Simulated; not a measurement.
# CaO (Fm-3m): C_Ca, q = 0

Aim: the structure, spin and electronic states of C_Ca in CaO (Fm-3m) with charge 0. The model is a cell of 54 host atoms with 1 Ca taken out and 1 C put in.

Method: plane-wave PAW DFT, r2SCAN; relaxation and single points of a defect supercell.

## Step 1: The starting structure

The cell holds 54 atoms: 26 Ca, 27 O and 1 C. Cell: a = 10.173 Å, b = 10.173 Å, c = 10.173 Å, α = 60.0°, β = 60.0°, γ = 60.0°. It derives from CaO (space group Fm-3m). Nearest the centre at fractional (0.667, 0.667, 0.333): C51 at 0.00 Å, O28 at 2.40 Å, O44 at 2.40 Å, O32 at 2.40 Å, O34 at 2.40 Å, O46 at 2.40 Å, O50 at 2.40 Å, Ca21 at 3.39 Å.

Coordinates:

```xyz
54
Lattice="0.0000 7.1931 7.1931 7.1931 0.0000 7.1931 7.1931 7.1931 0.0000" Properties=species:S:1:pos:R:3 pbc="T T T"
Ca    0.0000    0.0000    0.0000
O     2.3977    2.3977    2.3977
Ca    2.3977    2.3977    0.0000
O     4.7954    4.7954    2.3977
Ca    4.7954    4.7954    0.0000
O     7.1931    7.1931    2.3977
Ca    2.3977    0.0000    2.3977
O     4.7954    2.3977    4.7954
Ca    4.7954    2.3977    2.3977
O     7.1931    4.7954    4.7954
Ca    7.1931    4.7954    2.3977
O     9.5908    7.1931    4.7954
Ca    4.7954    0.0000    4.7954
O     7.1931    2.3977    7.1931
Ca    7.1931    2.3977    4.7954
O     9.5908    4.7954    7.1931
Ca    9.5908    4.7954    4.7954
O    11.9885    7.1931    7.1931
Ca    0.0000    2.3977    2.3977
O     2.3977    4.7954    4.7954
Ca    2.3977    4.7954    2.3977
O     4.7954    7.1931    4.7954
Ca    4.7954    7.1931    2.3977
O     7.1931    9.5908    4.7954
Ca    2.3977    2.3977    4.7954
O     4.7954    4.7954    7.1931
Ca    4.7954    4.7954    4.7954
O     7.1931    7.1931    7.1931
Ca    7.1931    7.1931    4.7954
O     9.5908    9.5908    7.1931
Ca    4.7954    2.3977    7.1931
O     7.1931    4.7954    9.5908
Ca    7.1931    4.7954    7.1931
O     9.5908    7.1931    9.5908
Ca    9.5908    7.1931    7.1931
O    11.9885    9.5908    9.5908
Ca    0.0000    4.7954    4.7954
O     2.3977    7.1931    7.1931
Ca    2.3977    7.1931    4.7954
O     4.7954    9.5908    7.1931
Ca    4.7954    9.5908    4.7954
O     7.1931   11.9885    7.1931
Ca    2.3977    4.7954    7.1931
O     4.7954    7.1931    9.5908
Ca    4.7954    7.1931    7.1931
O     7.1931    9.5908    9.5908
Ca    7.1931    9.5908    7.1931
O     9.5908   11.9885    9.5908
Ca    4.7954    4.7954    9.5908
O     7.1931    7.1931   11.9885
C     7.1931    7.1931    9.5908
O     9.5908    9.5908   11.9885
Ca    9.5908    9.5908    9.5908
O    11.9885   11.9885   11.9885
```

Known beforehand: the electronic dielectric constant, 3.85, and the static one, 16.67, computed on the host (DFPT, PBEsol, on the r2SCAN cell), and a cell off the functional's own equilibrium shifts the ionic part.

The cell's shortest repeat is 10.2 Å.

## Step 2: Geometry, r2SCAN

Each atom starts 0.05 Å or so off its site in a random direction: a symmetric start keeps its symmetry, and would miss off-centre moves and Jahn–Teller distortions. Forces are taken at one point at (¼, ¼, ¼).

File q0.relax/input.yaml:

```yaml
crystal:
  lattice:
    - [0.0, 2.39769239, 2.39769239]
    - [2.39769239, 0.0, 2.39769239]
    - [2.39769239, 2.39769239, 0.0]
  atoms:
    - { symbol: Ca, position: [0.0, 0.0, 0.0] }
    - { symbol: O, position: [0.5, 0.5, 0.5] }
  supercell: [3, 3, 3]
  defects: [{ substitution: { at: 50, symbol: C } }]
basis:
  ecutwfc: 500
  xc_grid: 2
hamiltonian:
  xc: r2scan
  pseudopotentials: { kind: paw, paw: { folder: soft_1 } }
kpoints:
  mp_grid: { grid: [1, 1, 1], shift: [0.25, 0.25, 0.25] }
scf:
  occupations: { method: fixed }
  max_iter: 80
output:
  forces: true
  charged_corrections: { epsilon: 3.85, static_epsilon: 16.67 }
relax:
  f_tol: 0.02
  max_steps: 80
  random_displacement: { amplitude: 0.05, seed: 5727 }
checkpoint:
  write: "../q0.relax.run"
  compress: false
  write_wavefunctions: true
  write_every: 100000
```

Started as:

```console
$ dft run input.yaml --threads 4 --pin off --max-ram 15073MiB --backend cpu --events-out ev --progress --plain --runs-dir out
```

Numbers of over 12 decimals in the logs are rounded to 6 here.

Output:

```text
[... repeated set-up lines and file paths are left out, and long positions are rounded to six places ...]
Engine: dft, aarch64-unknown-linux-gnu
Pseudopotentials: kind: paw
Pseudopotential: Ca, paw, valence charge 10, recommended cutoff 500 eV (meta_gga), soft_1/Ca.paw
Pseudopotential: O, paw, valence charge 6, recommended cutoff 500 eV (meta_gga), soft_1/O.paw
Pseudopotential: C, paw, valence charge 4, recommended cutoff 500 eV (meta_gga), soft_1/C.paw
Functional definition: r2SCAN
  parameter k0 = 0.174
  parameter k1 = 0.065
  parameter a1 = 4.9479
  exchange = r2scan_x(k0 = k0, k1 = k1, a1 = a1)
  correlation = r2scan_c
Crystal: 54 atoms, lattice volume = 744.345 Å³
Basis set: ecut = 500 eV, 18883 PW (Γ), exchange–correlation on 150×150×150 points (8 copies of the dense FFT grid, shifted against one another)
Bands: 267, of which v1, the nominal top of the filled ones, is band 213 counted from 1 (212 counted from 0)
Symmetry: 1 space group operations
k-points: 1
Non-local potential: Ca, projectors of the file, l = 0: 3, l = 1: 2, l = 2: 2
Non-local potential: O, projectors of the file, l = 0: 2, l = 1: 2, l = 2: 1
Non-local potential: C, projectors of the file, l = 0: 2, l = 1: 2, l = 2: 1
PAW form: soft (Blöchl's): semilocal exchange-correlation on the pseudo side does not see the compensation charge
PAW frozen core: Ca, regenerated for the run's functional (the file was generated under x = pbe(κ = 0.804, μ = 0.219515), c = pbe(β = 0.066725))
PAW frozen core: O, regenerated for the run's functional (the file was generated under x = pbe(κ = 0.804, μ = 0.219515), c = pbe(β = 0.066725))
PAW frozen core: C, regenerated for the run's functional (the file was generated under x = pbe(κ = 0.804, μ = 0.219515), c = pbe(β = 0.066725))
PAW one-centre angular grid: Ca, 302 points (default); XC on 160 Gauss nodes
PAW one-centre angular grid: O, 302 points (default); XC on 160 Gauss nodes
PAW one-centre angular grid: C, 302 points (default); XC on 219 of its mesh's 2255 points in the sphere
Initial density: superposition of atomic densities (chi_scale 0.1, normalization cell, long waves kept (reshape's long-wave potential 0.31 eV rms))
Initial wavefunctions: pseudopotential atomic-orbital guess
Functional: x = r2scan, c = r2scan; τ floored in thin density (d = 2e-4 eV/Å³)
SCF iter   1: F=—  HF=-63070.650126 eV  |F-HF|=—  |Δ(HF+E_count)|=         —  Δρ=9.21e-2  dr2=8.72e1  dr2_τ=1.83e0  ethr=3.10e-3  ⟨swp⟩=12.0  Hψ=845  notcnv=0  defer=54
preconditioner: auto → Resta (q_TF=auto, 2.486 Å⁻¹)  ε∞=3.1  [insulator: Δε(μ)=1.174 eV  Ē_g=18.126 eV  n_scr=180 (ndim 8)  ℏωp=26.3 eV  f_vac=0.000  ε∞_Penn≈3.1]
SCF iter   2: F=—  HF=-63056.771407 eV  |F-HF|=—  |Δ(HF+E_count)|=    1.39e1  Δρ=3.84e-2  dr2=1.34e1  dr2_τ=1.81e0  ethr=3.10e-3  ⟨swp⟩=5.0  Hψ=814  notcnv=0  defer=47
SCF iter   3: F=—  HF=-63056.301861 eV  |F-HF|=—  |Δ(HF+E_count)|=   4.70e-1  Δρ=2.24e-2  dr2=3.51e0  dr2_τ=4.68e-1  ethr=3.10e-3  ⟨swp⟩=3.0  Hψ=378  notcnv=0  defer=51
SCF iter   4: F=—  HF=-63056.806068 eV  |F-HF|=—  |Δ(HF+E_count)|=   5.04e-1  Δρ=1.24e-2  dr2=1.49e0  dr2_τ=1.40e-1  ethr=8.24e-4  ⟨swp⟩=3.0  Hψ=372  notcnv=0  defer=51
SCF iter   5: F=—  HF=-63056.892301 eV  |F-HF|=—  |Δ(HF+E_count)|=   8.62e-2  Δρ=6.15e-3  dr2=4.07e-1  dr2_τ=1.70e-2  ethr=3.50e-4  ⟨swp⟩=3.0  Hψ=309  notcnv=0  defer=51
SCF iter   6: F=—  HF=-63056.898773 eV  |F-HF|=—  |Δ(HF+E_count)|=   6.47e-3  Δρ=2.07e-3  dr2=3.47e-2  dr2_τ=2.82e-3  ethr=9.55e-5  ⟨swp⟩=3.0  Hψ=370  notcnv=0  defer=51
SCF iter   7: F=—  HF=-63056.902510 eV  |F-HF|=—  |Δ(HF+E_count)|=   3.74e-3  Δρ=6.86e-4  dr2=3.88e-3  dr2_τ=2.59e-4  ethr=8.13e-6  ⟨swp⟩=4.0  Hψ=437  notcnv=0  defer=52
SCF iter   8: F=—  HF=-63056.904098 eV  |F-HF|=—  |Δ(HF+E_count)|=   1.59e-3  Δρ=2.74e-4  dr2=5.89e-4  dr2_τ=5.43e-5  ethr=9.11e-7  ⟨swp⟩=2.0  Hψ=327  notcnv=0  defer=52
SCF iter   9: F=—  HF=-63056.904292 eV  |F-HF|=—  |Δ(HF+E_count)|=   1.94e-4  Δρ=9.85e-5  dr2=8.06e-5  dr2_τ=7.27e-6  ethr=1.38e-7  ⟨swp⟩=2.0  Hψ=330  notcnv=0  defer=52
SCF iter  10: F=—  HF=-63056.904288 eV  |F-HF|=—  |Δ(HF+E_count)|=   3.43e-6  Δρ=4.94e-5  dr2=1.65e-5  dr2_τ=1.84e-6  ethr=1.89e-8  ⟨swp⟩=2.0  Hψ=323  notcnv=0  defer=52
SCF iter  11: F=-63056.904286 eV  HF=-63056.904287 eV  |F-HF|=4.62e-7  |Δ(HF+E_count)|=   1.74e-6  Δρ=1.40e-5  dr2=1.31e-6  dr2_τ=1.83e-7  ethr=2.35e-9  ⟨swp⟩=4.0  Hψ=611  notcnv=0
SCF 1 converged in 11 iterations: F = -63056.904286 eV  dr2 = 1.31e-6
  greatest PAW one-centre occupation: 0.995 electrons in one spin orbital (limit 2), on the Ca atom at site 4 (counted from 0), in its partial waves of l = 0
relax step   1: F+E_penalty+E_count = -63056.90428612 eV  Δ(F+E_penalty+E_count) = +0.000e0 eV  max|allowed force component| = 9.454e-1 eV/Å  Δτ_max = 0.0000 Å  (11 SCF iters, dr2 threshold 1.00e-5 eV, accepted)
[... the SCF cycles and remarks between the steps are left out from here to the last step ...]
relax step   2: F+E_penalty+E_count = -63056.85368259 eV  Δ(F+E_penalty+E_count) = +5.060e-2 eV  max|allowed force component| = 1.233e0 eV/Å  Δτ_max = 0.1961 Å  (8 SCF iters, dr2 threshold 5.59e-5 eV, rejected (line search))
relax step   3: F+E_penalty+E_count = -63057.73807496 eV  Δ(F+E_penalty+E_count) = -8.338e-1 eV  max|allowed force component| = 5.403e-1 eV/Å  Δτ_max = 0.0961 Å  (10 SCF iters, accepted)
relax step   4: F+E_penalty+E_count = -63057.90371902 eV  Δ(F+E_penalty+E_count) = -1.656e-1 eV  max|allowed force component| = 9.934e-1 eV/Å  Δτ_max = 0.0975 Å  (7 SCF iters, dr2 threshold 1.82e-5 eV, accepted)
relax step   5: F+E_penalty+E_count = -63058.26193715 eV  Δ(F+E_penalty+E_count) = -3.582e-1 eV  max|allowed force component| = 1.861e0 eV/Å  Δτ_max = 0.1462 Å  (7 SCF iters, dr2 threshold 1.00e-4 eV, accepted)
relax step   6: F+E_penalty+E_count = -63059.56510144 eV  Δ(F+E_penalty+E_count) = -1.303e0 eV  max|allowed force component| = 3.745e0 eV/Å  Δτ_max = 0.1996 Å  (7 SCF iters, dr2 threshold 1.00e-4 eV, accepted)
relax step   7: F+E_penalty+E_count = -63060.46742620 eV  Δ(F+E_penalty+E_count) = -9.023e-1 eV  max|allowed force component| = 5.036e0 eV/Å  Δτ_max = 0.1975 Å  (7 SCF iters, dr2 threshold 1.00e-4 eV, accepted)
relax step   8: F+E_penalty+E_count = -63061.04918795 eV  Δ(F+E_penalty+E_count) = -5.818e-1 eV  max|allowed force component| = 7.601e-1 eV/Å  Δτ_max = 0.2000 Å  (6 SCF iters, dr2 threshold 1.00e-4 eV, accepted)
relax step   9: F+E_penalty+E_count = -63061.22205834 eV  Δ(F+E_penalty+E_count) = -1.729e-1 eV  max|allowed force component| = 3.770e-1 eV/Å  Δτ_max = 0.1700 Å  (6 SCF iters, dr2 threshold 3.61e-5 eV, accepted)
relax step  10: F+E_penalty+E_count = -63061.25506272 eV  Δ(F+E_penalty+E_count) = -3.300e-2 eV  max|allowed force component| = 1.334e-1 eV/Å  Δτ_max = 0.0622 Å  (6 SCF iters, dr2 threshold 8.88e-6 eV, accepted)
relax step  11: F+E_penalty+E_count = -63061.25788163 eV  Δ(F+E_penalty+E_count) = -2.819e-3 eV  max|allowed force component| = 4.822e-2 eV/Å  Δτ_max = 0.0436 Å  (6 SCF iters, dr2 threshold 2.23e-6 eV, accepted)
relax step  12: F+E_penalty+E_count = -63061.25874051 eV  Δ(F+E_penalty+E_count) = -8.589e-4 eV  max|allowed force component| = 2.037e-2 eV/Å  Δτ_max = 0.0139 Å  (7 SCF iters, accepted)
SCF iter   1: F=—  HF=-63061.256452 eV  |F-HF|=—  |Δ(HF+E_count)|=         —  Δρ=2.96e-4  dr2=4.35e-4  dr2_τ=3.46e-3  ethr=1.57e-6  ⟨swp⟩=5.0  Hψ=632  notcnv=0  defer=52
SCF iter   2: F=—  HF=-63061.257283 eV  |F-HF|=—  |Δ(HF+E_count)|=   8.30e-4  Δρ=1.67e-4  dr2=9.50e-5  dr2_τ=1.13e-5  ethr=1.02e-7  ⟨swp⟩=3.0  Hψ=503  notcnv=0  defer=52
SCF iter   3: F=—  HF=-63061.258752 eV  |F-HF|=—  |Δ(HF+E_count)|=   1.47e-3  Δρ=7.02e-5  dr2=2.71e-5  dr2_τ=3.89e-6  ethr=2.23e-8  ⟨swp⟩=2.0  Hψ=409  notcnv=0  defer=45
SCF iter   4: F=—  HF=-63061.258751 eV  |F-HF|=—  |Δ(HF+E_count)|=   1.22e-6  Δρ=1.67e-5  dr2=1.44e-6  dr2_τ=2.37e-7  ethr=6.37e-9  ⟨swp⟩=2.0  Hψ=409  notcnv=0  defer=45
SCF iter   5: F=—  HF=-63061.258751 eV  |F-HF|=—  |Δ(HF+E_count)|=   3.54e-7  Δρ=7.39e-6  dr2=3.29e-7  dr2_τ=5.14e-8  ethr=3.38e-10  ⟨swp⟩=2.0  Hψ=409  notcnv=0  defer=45
SCF iter   6: F=-63061.258751 eV  HF=-63061.258751 eV  |F-HF|=8.45e-9  |Δ(HF+E_count)|=   6.00e-9  Δρ=2.56e-6  dr2=3.33e-8  dr2_τ=4.25e-9  ethr=2.35e-11  ⟨swp⟩=4.0  Hψ=779  notcnv=0
SCF 13 converged in 6 iterations: F = -63061.258751 eV  dr2 = 3.33e-8
relax step  13: F+E_penalty+E_count = -63061.25875140 eV  Δ(F+E_penalty+E_count) = -1.089e-5 eV  max|allowed force component| = 9.893e-3 eV/Å  Δτ_max = 0.0068 Å  (6 SCF iters, accepted)
NSCF: frozen V_eff on 1 k-points
the band table was solved once a step of the walk had ended and its energy, with any forces and stress, was formed, with the checks that follow a solve (1234 applications of the Hamiltonian). They found nothing against the state; [...]
iter 1 solved again at ethr=7.82e-12 eV; its pass at ethr=3.10e-3 eV (dr2=3.33e-8 eV) is discarded
SCF iter   1: F=—  HF=-63061.258751 eV  |F-HF|=—  |Δ(HF+E_count)|=         —  Δρ=2.56e-6  dr2=3.33e-8  dr2_τ=4.25e-9  ethr=7.82e-12  ⟨swp⟩=1.0  Hψ=745  notcnv=0
SCF iter   2: F=-63061.258751 eV  HF=-63061.258751 eV  |F-HF|=5.70e-9  |Δ(HF+E_count)|=   9.60e-9  Δρ=1.40e-6  dr2=9.69e-9  dr2_τ=1.02e-9  ethr=7.82e-12  ⟨swp⟩=4.0  Hψ=672  notcnv=0
SCF 14 converged in 2 iterations: F = -63061.258751 eV  dr2 = 9.69e-9
NSCF: frozen V_eff on 1 k-points
the band table was solved once a step of the walk had ended and its energy, with any forces and stress, was formed, with the checks that follow a solve (884 applications of the Hamiltonian). They found nothing against the state; [...]
SCF converged after 2 iterations
Free energy (F): -63061.258751 eV
Harris-Foulkes:  -63061.258751 eV  (|F-HF|=5.70e-9)
Internal energy: -63061.258751 eV  (E = F + TS)
E sigma→0 (E₀):  -63061.258751 eV
Fermi energy:    7.333131 eV
--- Per-component energies (eV) ---
  E_band       = -3043.654133
  E_kinetic    = 11344.433951
  E_local      = -24130.261725  (includes V_loc(G=0)·N_el)
  E_nonlocal   = 3753.453956
  E_hartree    = 8062.950738
  E_xc         = -5318.281191
  E_vxc        = -7572.792622  (∫ρ·V_xc dr)
  E_paw        = -27196.979291  (= ΣΔE_a)
  E_vpaw       = -3030.272031  (= ΣTr[D̂ρ^β])
  E_aug_tail   = 0.007218  (compensation charges beyond the density's cutoff)
  E_vtau       = 465.875714  (kinetic-family band-sum trace: ∫τ·v_τ [+ j·A + Jᵃ·Aᵃ] dr)
  E_ewald      = -29569.957918
  E_core_change = -6.624488  (= ΣΔE_core)
  E_smearing   = -0.000000  (= −TS)
  E_closure    = -0.000000  (closes the sum)
  Σ components = -63061.258751   (vs F -63061.258751, Δ=0.00e0)
--- Forces (eV/Å), atoms counted from 1 ---
  atom   1  Ca    -0.00228435     0.00012091    -0.00014388
  atom   2  O     -0.00310166    -0.00123968    -0.00058997
  [... 25 atoms left out ...]
  atom  28  O     -0.00415593    -0.00032341    -0.00181003
  [... 3 atoms left out ...]
  atom  32  O     -0.00083319    -0.00006679    -0.00033108
  atom  33  Ca    -0.00070134    -0.00131785    -0.00218784
  atom  34  O      0.00098598     0.00105013    -0.00390716
  atom  35  Ca    -0.00265255    -0.00084781     0.00510037
  [... 8 atoms left out ...]
  atom  44  O      0.00165544     0.00251847    -0.01038096
  atom  45  Ca     0.00030814    -0.00036942     0.00665728
  atom  46  O     -0.00210297     0.00045870    -0.00029097
  [... 3 atoms left out ...]
  atom  50  O      0.00108280    -0.00031887    -0.00232643
  atom  51  C     -0.00361061    -0.00048854    -0.00111052
  [... 3 atoms left out ...]
  max |Σ_I F_I| component: 5.65e-2 eV/Å
--- Band table (eV) ---
  k-point 0: bands = ["-32.0476", "-31.9754", "-31.9654", "-31.9636", [... 259 left out ...] "15.5207", "15.6003", "15.6365", "15.6411"]
--- Relaxed structure (13 steps of the walk, 12 accepted, 0 SCFs on fresh bases) ---
  F+E_penalty+E_count = -63061.25875140 eV   max|allowed force component| = 9.893e-3 eV/Å
  atoms:
    - { symbol: Ca, position: [-0.000296, 0.001835, -5.1950152177347155e-5] }
    - { symbol: O, position: [0.158998, 0.173572, 0.167345] }
    [... 25 atoms left out ...]
    - { symbol: O, position: [0.491184, 0.485772, 0.508542] }
    [... 3 atoms left out ...]
    - { symbol: O, position: [0.491261, 0.841464, 0.152750] }
    - { symbol: Ca, position: [0.338156, 0.665927, 0.332992] }
    - { symbol: O, position: [0.485990, 0.846622, 0.513640] }
    - { symbol: Ca, position: [0.344049, 0.666903, 0.655541] }
    [... 8 atoms left out ...]
    - { symbol: O, position: [0.789658, 0.544325, 0.210656] }
    - { symbol: Ca, position: [0.653448, 0.323376, 0.346174] }
    - { symbol: O, position: [0.846897, 0.485739, 0.508388] }
    [... 3 atoms left out ...]
    - { symbol: O, position: [0.846938, 0.841342, 0.152700] }
    - { symbol: C, position: [0.706373, 0.627431, 0.293833] }
    [... 3 atoms left out ...]
```

It took 3.5 min on 4 threads of Arm Neoverse V1, shared host; peak memory 1.9 GiB; 14 min of CPU time.

Step by step:

```tsv
step	energy less that of the first step (eV)	largest force component (eV/Å)
1	0.0000	0.9454
2	0.0506	1.2331
3	-0.8338	0.5403
4	-0.9994	0.9934
5	-1.3577	1.8614
6	-2.6608	3.7453
7	-3.5631	5.0362
8	-4.1449	0.7601
9	-4.3178	0.3770
10	-4.3508	0.1334
11	-4.3536	0.0482
12	-4.3545	0.0204
13	-4.3545	0.0099
```

Relaxation step 2 was tried and not accepted.

The atoms that moved most (Å, from the sites as typed, ahead of the random displacement, the mean shift of all atoms taken out):

```tsv
atom	dx	dy	dz	length
O44	0.637	0.005	0.010	0.637
C51	-0.564	0.004	0.008	0.564
O34	0.196	0.000	0.000	0.196
O50	-0.041	0.000	0.161	0.166
O46	-0.040	0.160	0.000	0.165
O28	-0.039	0.001	-0.161	0.165
O32	-0.040	-0.160	0.001	0.165
Ca45	0.023	0.000	-0.162	0.163
```

The largest force component ends at 0.0099 eV/Å, within the tolerance of 0.02 eV/Å. The energy fell by 4.35 eV, counted from the randomly displaced start.

Neighbours of C51 at the end:

```tsv
atom	distance (Å)
O44	1.196
O50	2.603
O46	2.607
O32	2.615
O28	2.620
Ca13	3.127
Ca9	3.131
Ca49	3.138
Ca45	3.142
O34	3.158
```

Among the atoms that came to bonding distance: O44–C51 1.20 Å (from 2.40).

[end of part 1 of 2]

[Logs are printed without paths, hosts, clocks, repeated set-up lines and the standing remarks that a program may print on its own settings, such as how far it seeks lower states.]

[Hosts, paths, dates, database ids (printed as entryN), source tags and the programs' standing remarks are cut or masked in the printed files.]

[A defect's name tells the site on which it was built; relaxed atoms can leave that site.]

[For some hosts the program warned that the k-mesh of the response run may be too coarse for force constants and the static dielectric constant; such warnings are not shown here.]
